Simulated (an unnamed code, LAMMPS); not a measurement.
## Amorphous SnO2 (108 atoms): a reference run and its variants

Density of this cell: 6.17 g/cm³. The cell holds 108 atoms: 36 Sn and 72 O. Cell: a = 11.343 Å, b = 11.343 Å, c = 11.343 Å, α = 90.0°, β = 90.0°, γ = 90.0°. 108 atoms (36 Sn, 72 O) placed at random at 6.03 g/cm³, melted at 5000 K for 10 ps at fixed volume with the Morse and Coulomb pair potential with partial charges (Pedone, Malavasi, Menziani, Cormack and Segre, J. Phys. Chem. B 110, 11780 (2006)). Quenched from 5000 K to 300 K at 50 K/ps and fixed volume, held 10 ps at zero pressure, then minimised at fixed cell.

Geometry: as built.

Reference run: Kohn-Sham DFT, PBE, PAW (set soft_2), plane waves (unnamed code), cutoff 420 eV, Γ point, fixed occupations.

```
r.m.s. force component                           : 0.4983 eV/Å
pressure                                         : 6.433 GPa
gap (highest filled to lowest empty level) : 0.2632 eV
SCF cycles                                       : 11
time                                             : 17 s on 8 threads of Intel Xeon Platinum 8259CL at 2.50GHz (Skylake/Cascade Lake), shared host
```

**Question.** The same geometry is run again with each of these changes. How far do the results move, and how long does each run take?
- dispersion D3(BJ)
- cutoff 300 eV
- cutoff 250 eV
- functional r2SCAN (500 eV)
- charge -1 (smearing 0.025 eV, spin polarised)
- own harder PAW set (930 eV)
- support functions low
- k-mesh 2×2×2

Differences are against the plane-wave reference (Kohn-Sham DFT, PBE, PAW (set soft_2), plane waves), whose r.m.s. force component is 0.498 eV/Å. Energies are set beside the reference only for runs with its functional, potentials and electron count. The program adds a Pulay correction for the finite basis to its stress, so pressure follows the cutoff otherwise than in a code without one. Times are for 8 threads of Intel Xeon Platinum 8259CL at 2.50GHz (Skylake/Cascade Lake), shared host. The reference's time includes grids, which some other runs skip.

```tsv
run	Δ force, r.m.s. (meV/Å)	share of r.m.s. force (%)	Δ energy (meV/atom)	Δ pressure (GPa)	Δ gap (eV)	cycles	time	host memory (GiB)
reference	-	-	-	-	-	11	17 s	2.5
dispersion D3(BJ)	5.52	1.11	-	-2.42	0	11	16 s	2.5
cutoff 300 eV	60.2	12.1	332	0.662	-0.0282	12	11 s	1.7
cutoff 250 eV	162	32.6	1358	1.82	-0.103	13	9.4 s	1.5
functional r2SCAN (500 eV)	100	20.1	-	-6.82	0.411	10	35 s	5.0
charge -1 (smearing 0.025 eV, spin polarised)	26.5	5.33	-	-	-	23	37 s	4.0
own harder PAW set (930 eV)	2.02	0.405	-	-0.0553	0.0027	15	67 s	8.2
support functions low	2.14	0.430	-7.43	-0.0435	3.0e-4	12	1.8 min	4.9
k-mesh 2×2×2	21.7	4.36	-5.36	-0.0031	-0.017	10	2.6 min	11
```

Among the changes of functional, dispersion, potentials or spin set against this reference, functional r2SCAN (500 eV) moves the forces most, by 100 meV/Å r.m.s. (20 %). Among numerical settings the force difference runs from 2.1 meV/Å (support functions low) to 162 meV/Å (cutoff 250 eV). The tighter setting k-mesh 2×2×2 moves forces by 4.4 %, so the reference isn't converged in that respect. At 108 atoms the run with support functions low takes roughly 6.3 times the time of plane waves (whose run also made extra analyses, so the like-for-like ratio is larger), in 12 SCF cycles against 11. Differences between support functions and plane waves include what basis error the plane-wave run still has. 

[Logs are printed without paths, hosts, clocks, repeated set-up lines and the standing remarks that a program may print on its own settings, such as how far it seeks lower states.]

[Hosts, paths, dates, database ids (printed as entryN), source tags and the programs' standing remarks are cut or masked in the printed files.]
